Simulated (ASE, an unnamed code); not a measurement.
**A ladder of settings on CuH5C4N2OF2 (P2_1/c) (120 atoms)**

One fixed geometry of CuH5C4N2OF2 (P2_1/c) (120 atoms) is solved on a ladder of settings. A setting counts as converged where the r.m.s. difference of forces stays under 1 % of the r.m.s. force.

Program: the unnamed code. Level of theory: Kohn-Sham DFT, PBE+D4, PAW (set soft_2), plane waves. Results are calculated unless marked as measured.

Most raw output is cut from this account.

## Step 1: The structure

The cell holds 120 atoms: 8 Cu, 40 H, 32 C, 16 N, 8 O and 16 F. Cell: a = 16.132 Å, b = 7.611 Å, c = 10.307 Å, α = 90.0°, β = 115.2°, γ = 90.0°. It derives from CuH5C4N2OF2 (P2_1/c), repeated 2×1×1. CuH5C4N2OF2, space group P2_1/c, structure from the Crystallography Open Database, 2 x 1 x 1 conventional cells; every coordinate displaced by a Gaussian of 0.02 Å; bonds to H set to neutron lengths (C-H 1.089, N-H 1.015, O-H 0.983, B-H 1.19 Å) where the listed ones are shorter.

What the set-up can't give: The main run has no spin polarisation, so moments on Cu can't form in it, and no Hubbard term.

## Step 2: Plane-wave single point

The first run fixes the reference, at a cutoff of 420 eV.

Input file input.yaml:

```yaml
crystal:
  lattice:
    - [16.1322, 0.0, 0.0]
    - [0.0, 7.6108, 0.0]
    - [-4.38544, 0.0, 9.32727]
  atoms:
    - { symbol: Cu, position: [0.05763, 0.09685, 0.91987] }
    - { symbol: Cu, position: [0.44491, 0.60088, 0.58185] }
    - { symbol: Cu, position: [0.442, 0.90292, 0.08183] }
    - { symbol: Cu, position: [0.05579, 0.40393, 0.42001] }
    - { symbol: H, position: [0.13709, 0.14669, 0.24864] }
    - { symbol: H, position: [0.36349, 0.65159, 0.25125] }
    - { symbol: H, position: [0.36099, 0.85325, 0.75266] }
    - { symbol: H, position: [0.13886, 0.3489, 0.74941] }
    - { symbol: H, position: [0.29356, 0.13453, 0.45244] }
    - { symbol: H, position: [0.21025, 0.63061, 0.05027] }
    - { symbol: H, position: [0.21194, 0.86065, 0.5555] }
    - { symbol: H, position: [0.28913, 0.36656, 0.94476] }
    - { symbol: H, position: [0.42209, 0.05247, 0.39422] }
    - { symbol: H, position: [0.07762, 0.55853, 0.10609] }
    - { symbol: H, position: [0.07743, 0.94415, 0.60519] }
    - { symbol: H, position: [0.42064, 0.45112, 0.89529] }
    - { symbol: H, position: [0.44296, 0.00816, 0.67365] }
    - { symbol: H, position: [0.05468, 0.51037, 0.82351] }
    - { symbol: H, position: [0.05304, 0.98663, 0.32421] }
    - { symbol: H, position: [0.44633, 0.48426, 0.1783] }
    - { symbol: H, position: [0.46164, 0.21187, 0.65979] }
    - { symbol: H, position: [0.03396, 0.71267, 0.83048] }
    - { symbol: H, position: [0.03313, 0.78555, 0.33241] }
    - { symbol: H, position: [0.46568, 0.2851, 0.17141] }
    - { symbol: C, position: [0.19782, 0.11432, 0.22778] }
    - { symbol: C, position: [0.3033, 0.60798, 0.27365] }
    - { symbol: C, position: [0.30456, 0.88983, 0.76994] }
    - { symbol: C, position: [0.19677, 0.38439, 0.72865] }
    - { symbol: C, position: [0.28161, 0.1044, 0.33741] }
    - { symbol: C, position: [0.21902, 0.60511, 0.16195] }
    - { symbol: C, position: [0.2188, 0.89748, 0.6613] }
    - { symbol: C, position: [0.28041, 0.3984, 0.8395] }
    - { symbol: C, position: [0.35544, 0.0584, 0.31177] }
    - { symbol: C, position: [0.1456, 0.55581, 0.1895] }
    - { symbol: C, position: [0.14576, 0.94286, 0.69035] }
    - { symbol: C, position: [0.35565, 0.45073, 0.81135] }
    - { symbol: C, position: [0.25442, 0.02241, 0.07495] }
    - { symbol: C, position: [0.24269, 0.52159, 0.42723] }
    - { symbol: C, position: [0.24328, 0.97786, 0.92889] }
    - { symbol: C, position: [0.25828, 0.47825, 0.57768] }
    - { symbol: "N", position: [0.18143, 0.07341, 0.09356] }
    - { symbol: "N", position: [0.31896, 0.57063, 0.40843] }
    - { symbol: "N", position: [0.31716, 0.92674, 0.90675] }
    - { symbol: "N", position: [0.18375, 0.42894, 0.59682] }
    - { symbol: "N", position: [0.34339, 0.01448, 0.1777] }
    - { symbol: "N", position: [0.15813, 0.51043, 0.32164] }
    - { symbol: "N", position: [0.15717, 0.98509, 0.8246] }
    - { symbol: "N", position: [0.34178, 0.48624, 0.673] }
    - { symbol: O, position: [0.45543, 0.12246, 0.72799] }
    - { symbol: O, position: [0.04704, 0.62069, 0.77341] }
    - { symbol: O, position: [0.04638, 0.8767, 0.27337] }
    - { symbol: O, position: [0.45252, 0.37587, 0.22454] }
    - { symbol: F, position: [0.47745, 0.13642, 0.06443] }
    - { symbol: F, position: [0.01921, 0.64015, 0.43505] }
    - { symbol: F, position: [0.01906, 0.86541, 0.93554] }
    - { symbol: F, position: [0.48031, 0.36522, 0.56478] }
    - { symbol: F, position: [0.08561, 0.33788, 0.92088] }
    - { symbol: F, position: [0.41609, 0.84017, 0.58312] }
    - { symbol: F, position: [0.41647, 0.66531, 0.07879] }
    - { symbol: F, position: [0.08394, 0.16238, 0.41236] }
    - { symbol: Cu, position: [0.55343, 0.09841, 0.91931] }
    - { symbol: Cu, position: [0.94312, 0.59644, 0.58192] }
    - { symbol: Cu, position: [0.94386, 0.90207, 0.08533] }
    - { symbol: Cu, position: [0.55725, 0.40133, 0.42048] }
    - { symbol: H, position: [0.63386, 0.14976, 0.24448] }
    - { symbol: H, position: [0.86563, 0.6478, 0.25738] }
    - { symbol: H, position: [0.86198, 0.85462, 0.75185] }
    - { symbol: H, position: [0.63899, 0.35325, 0.75003] }
    - { symbol: H, position: [0.79185, 0.13366, 0.4482] }
    - { symbol: H, position: [0.70886, 0.63044, 0.05006] }
    - { symbol: H, position: [0.7095, 0.86848, 0.55413] }
    - { symbol: H, position: [0.79136, 0.36501, 0.94854] }
    - { symbol: H, position: [0.92239, 0.0567, 0.39468] }
    - { symbol: H, position: [0.57506, 0.55219, 0.09964] }
    - { symbol: H, position: [0.57846, 0.94737, 0.60207] }
    - { symbol: H, position: [0.92611, 0.45029, 0.89818] }
    - { symbol: H, position: [0.9436, 0.01341, 0.67582] }
    - { symbol: H, position: [0.55613, 0.50829, 0.82924] }
    [... 36 atom lines left out ...]
    - { symbol: F, position: [0.52007, 0.85955, 0.93828] }
    - { symbol: F, position: [0.98162, 0.36156, 0.566] }
    - { symbol: F, position: [0.58217, 0.33917, 0.91437] }
    - { symbol: F, position: [0.91533, 0.83729, 0.58352] }
    - { symbol: F, position: [0.91476, 0.66291, 0.08005] }
    - { symbol: F, position: [0.58272, 0.16279, 0.41648] }
kpoints:
  mp_grid: { grid: [1, 2, 2] }
hamiltonian:
  xc: pbe
  dispersion: d4
scf:
  occupations: { method: fermi_dirac, width: 0.05 }
output:
  forces: true
  stress: true
  populations: true
  dos:
    method: { smearing: { sigma: 0.1 } }
    de: 0.1
    projected: { site_lists: { C: [C], Cu: [Cu], F: [F], H: [H], "N": ["N"] } }
  eigenvalues: true
  write_density: true
  write_potential: true
  volumetric_format: npy
  elf: true
```

The run is started by

```sh
$ dft run input.yaml --threads 4 --pin off --max-ram 8192MiB --backend cpu --events-out ev --progress --plain --runs-dir out
```

Run time: 1.8 min. Hardware: 4 threads of Arm Neoverse V2, shared host; peak memory 6 GiB.

The program notes that it cut back its work space to fit the memory limit.

Numbers from this run:

* free energy: -85285.0130 eV
* free energy per atom: -710.7084 eV/atom
* SCF cycles: 23
* pressure: 2.091 GPa
* r.m.s. force component: 0.9262 eV/Å
* longest force: 3.711 eV/Å
* Fermi energy: 3.599 eV
* levels partly filled by over 2 per cent: 31
* spilling of the projection: 0.0087

The r.m.s. force component of 0.93 eV/Å and the pressure of 2.1 GPa set the scale for the differences below.

## Step 3: Accuracy high

The program's preset is set to high. The cutoff stays at 420 eV, so this doesn't test the plane-wave basis.

input.yaml, the sections that differ from step 2:

```yaml
output:
  forces: true
  stress: true
  populations: true
  dos:
    method: { smearing: { sigma: 0.15 } }
    de: 0.1
    projected: { site_lists: { C: [C], Cu: [Cu], F: [F], H: [H], "N": ["N"] } }
  eigenvalues: true
accuracy: high
# crystal, kpoints, hamiltonian, scf: as in step 2
```

It took 2 min on 4 threads; peak memory 6.1 GiB.

Forces differ from the reference by 0.014 meV/Å r.m.s., 0.0015 % of their size, well within a tolerance of 1 %.

## Step 4: K-mesh 2×3×3

Large cells are often run on few k-points; this run checks whether the reference had enough.

input.yaml: that of step 3 with these lines changed.

```diff
@@ -8,3 +8,3 @@
 kpoints:
-  mp_grid: { grid: [1, 2, 2] }
+  mp_grid: { grid: [2, 3, 3] }
 hamiltonian:
@@ -23,2 +23 @@
   eigenvalues: true
-accuracy: high
```

Run time: 8.4 min. Hardware: 4 threads; peak memory 4.7 GiB; 32 min of CPU time.

Forces differ from the reference by 1.8 meV/Å r.m.s., 0.19 % of their size, well within a tolerance of 1 %. It took 8.4 min and 24 cycles; the reference's time can't be set against it, since the two runs asked for unlike analyses.

## Step 5: Functional PBEsol+D4

PBEsol restores the gradient expansion of exchange for slowly varying densities and usually gives shorter bonds in solids than PBE. Besides, the parameters of the dispersion term change with the functional.

This step: Kohn-Sham DFT, PBEsol+D4, PAW (set soft_2), plane waves (unnamed code).

input.yaml, the sections that differ from step 4:

```yaml
kpoints:
  mp_grid: { grid: [1, 2, 2] }
hamiltonian:
  xc: pbesol
  dispersion: d4
output:
  forces: true
  stress: true
  populations: intrinsic
  dos:
    method: { smearing: { sigma: 0.1 } }
    de: 0.1
    projected: { site_lists: { C: [C], Cu: [Cu], F: [F], H: [H], "N": ["N"] } }
  eigenvalues: true
# crystal, scf: as in step 4
```

Run time: 1.9 min. Hardware: 4 threads; peak memory 6 GiB; 7.4 min of CPU time.

Forces differ from the reference by 130 meV/Å r.m.s., 14 % of their size; the pressure by -1.9 GPa.

## Step 6: Functional r2SCAN+D4 (500 eV)

The meta-GGA r2SCAN uses the kinetic energy density as well as the density and its gradient. Besides, the parameters of the dispersion term change with the functional and the cutoff goes from 420 to 500 eV.

This step: Kohn-Sham DFT, r2SCAN+D4, PAW (set soft_2), plane waves (unnamed code).

input.yaml: that of step 5 with these lines changed.

```diff
@@ -10,3 +10,3 @@
 hamiltonian:
-  xc: pbesol
+  xc: r2scan
   dispersion: d4
@@ -19,3 +19,3 @@
   dos:
-    method: { smearing: { sigma: 0.1 } }
+    method: { smearing: { sigma: 0.08 } }
     de: 0.1
```

Wall time 3.7 min (4 threads); peak memory 5.8 GiB; 15 min of CPU time.

Forces differ from the reference by 149 meV/Å r.m.s., 16 % of their size; the pressure by -2.9 GPa. It took 3.7 min and 24 cycles; the reference's time can't be set against it, since the two runs asked for unlike analyses.

## Step 7: Γ point alone

Γ alone is the cheapest sampling; it is sound only if the cell is large enough.

This step: Kohn-Sham DFT, PBE+D4, PAW (set soft_2), plane waves (unnamed code).

input.yaml, the sections that differ from step 6:

```yaml
kpoints:
  mp_grid: { grid: [1, 1, 1] }
hamiltonian:
  xc: pbe
  dispersion: d4
output:
  forces: true
  stress: true
  populations: true
  dos:
    method: { smearing: { sigma: 0.15 } }
    de: 0.1
    projected: { site_lists: { C: [C], Cu: [Cu], F: [F], H: [H], "N": ["N"] } }
  eigenvalues: true
# crystal, scf: as in step 6
```

It took 28 s on 4 threads; peak memory 1.7 GiB.

Forces differ from the reference by 16 meV/Å r.m.s., 1.7 % of their size, over a tolerance of 1 %; the energy by -0.56 meV/atom. The setting is coarser than the default on purpose.

## Step 8: The ladder side by side

Each row is set against the plane-wave reference (Kohn-Sham DFT, PBE+D4, PAW (set soft_2), plane waves; r.m.s. force component 0.926 eV/Å). Energies are set beside the reference only for runs with its functional, potentials and electron count. Times are for 4 threads of Arm Neoverse V2, shared host. The reference's time includes ELF and grids, which some other runs skip.

```
                          run  Δ force, r.m.s. (meV/Å)  share of r.m.s. force (%)  Δ energy (meV/atom)  Δ pressure (GPa)  cycles     time  host memory (GiB)
                    reference                        -                          -                    -                 -      23  1.8 min                6.0
                accuracy high                    0.014                     0.0015                    0                 0      28    2 min                6.1
                 k-mesh 2×3×3                     1.79                      0.193              -0.0143           -3.0e-4      24  8.4 min                4.7
         functional PBEsol+D4                      130                       14.1                    -             -1.89      23  1.9 min                6.0
functional r2SCAN+D4 (500 eV)                      149                       16.1                    -             -2.92      24  3.7 min                5.8
                Γ point alone                     16.1                       1.74               -0.555           -0.0182      22     28 s                1.7
```

## Step 9: The reference in detail

With the settings judged, the reference run is read for its physics.

Length of the force by element:

```
element  coordination  atoms  mean length of the force (eV/Å)  spread  least   most
      C           all     32                             1.91   0.833  0.374   3.36
     Cu           all      8                            0.545   0.187  0.252  0.833
      F           all     16                            0.481   0.169  0.169  0.792
      H           all     40                             1.16   0.842  0.154   3.29
      N           all     16                             1.34   0.800  0.509   3.45
      O           all      8                             2.05    1.03   1.04   3.71
```

Löwdin charges by element (they lack the spilled electrons, 0.041 e an atom on average):

```
element  coordination  atoms  mean charge (e)  spread   least    most
      C           all     32           0.0704   0.137  -0.135   0.262
     Cu           all      8             1.19  0.0108    1.17    1.21
      F           all     16           -0.618  0.0037  -0.623  -0.609
      H           all     40            0.295  0.0824   0.207   0.408
      N           all     16           -0.201  0.0144  -0.227  -0.176
      O           all      8           -0.698  0.0059  -0.709  -0.690
```

States in the cell by windows of 1 eV, zero at the Fermi level; the larger projections on atomic orbitals stand beside the total:

```
from (eV)  to (eV)  total   C p   F p  Cu d   N p  H s
      -10       -9   20.3   9.2   0.3   0.1   3.5  2.6
       -9       -8   27.6   9.6   1.1   0.2   3.8  4.6
       -8       -7   17.2   8.8   0.3   0.1   3.8  2.0
       -7       -6   48.4  16.3   3.7   1.3   8.7  6.5
       -6       -5   20.2   3.2   8.1   2.4   1.5  1.4
       -5       -4   62.5  11.0  23.0   5.9  13.6  1.4
       -4       -3   75.8   9.4  36.8   8.4   7.8  0.7
       -3       -2   23.8   6.4   7.8   1.6   5.2  0.4
       -2       -1   47.9   0.4   6.7  38.1   0.5  0.1
       -1        0   22.6   0.3   2.7  15.4   2.0  0.1
        0        1   13.1   2.3   1.8   5.5   2.1  0.1
        1        2   19.8  12.4   0.1   0.1   6.6  0.0
        2        3    1.0   0.8   0.0   0.0   0.2  0.0
        3        4    8.0   6.7   0.0   0.0   0.4  0.2
        4        5    4.1   0.3   0.1   0.0   0.1  1.4
```

Between -26 and -10 eV lie 128 more states.

The stored curve holds about 495 of the 560 electrons; the rest, give or take the few that broadening carries across the Fermi level, lie in deeper levels below its range.

Not all projections were asked for or kept, so they needn't add up to the total.

The levels nearest the highest filled one (over half full), pooled over k-points and spins:

```
level less the highest filled one (eV)  occupation
                               -0.0649        1.58
                               -0.0641        1.58
                                -0.063        1.57
                               -0.0555        1.52
                               -0.0011        1.03
                                     0        1.02
                                0.0075       0.942
                                0.0087       0.931
                                0.0147       0.871
                                0.0194       0.825
                                 0.024       0.781
                                0.0265       0.757
```

(Part 1 of 2 ends here.)

[Logs are printed without paths, hosts, clocks, repeated set-up lines and the standing remarks that a program may print on its own settings, such as how far it seeks lower states.]

[Hosts, paths, dates, database ids (printed as entryN), source tags and the programs' standing remarks are cut or masked in the printed files.]
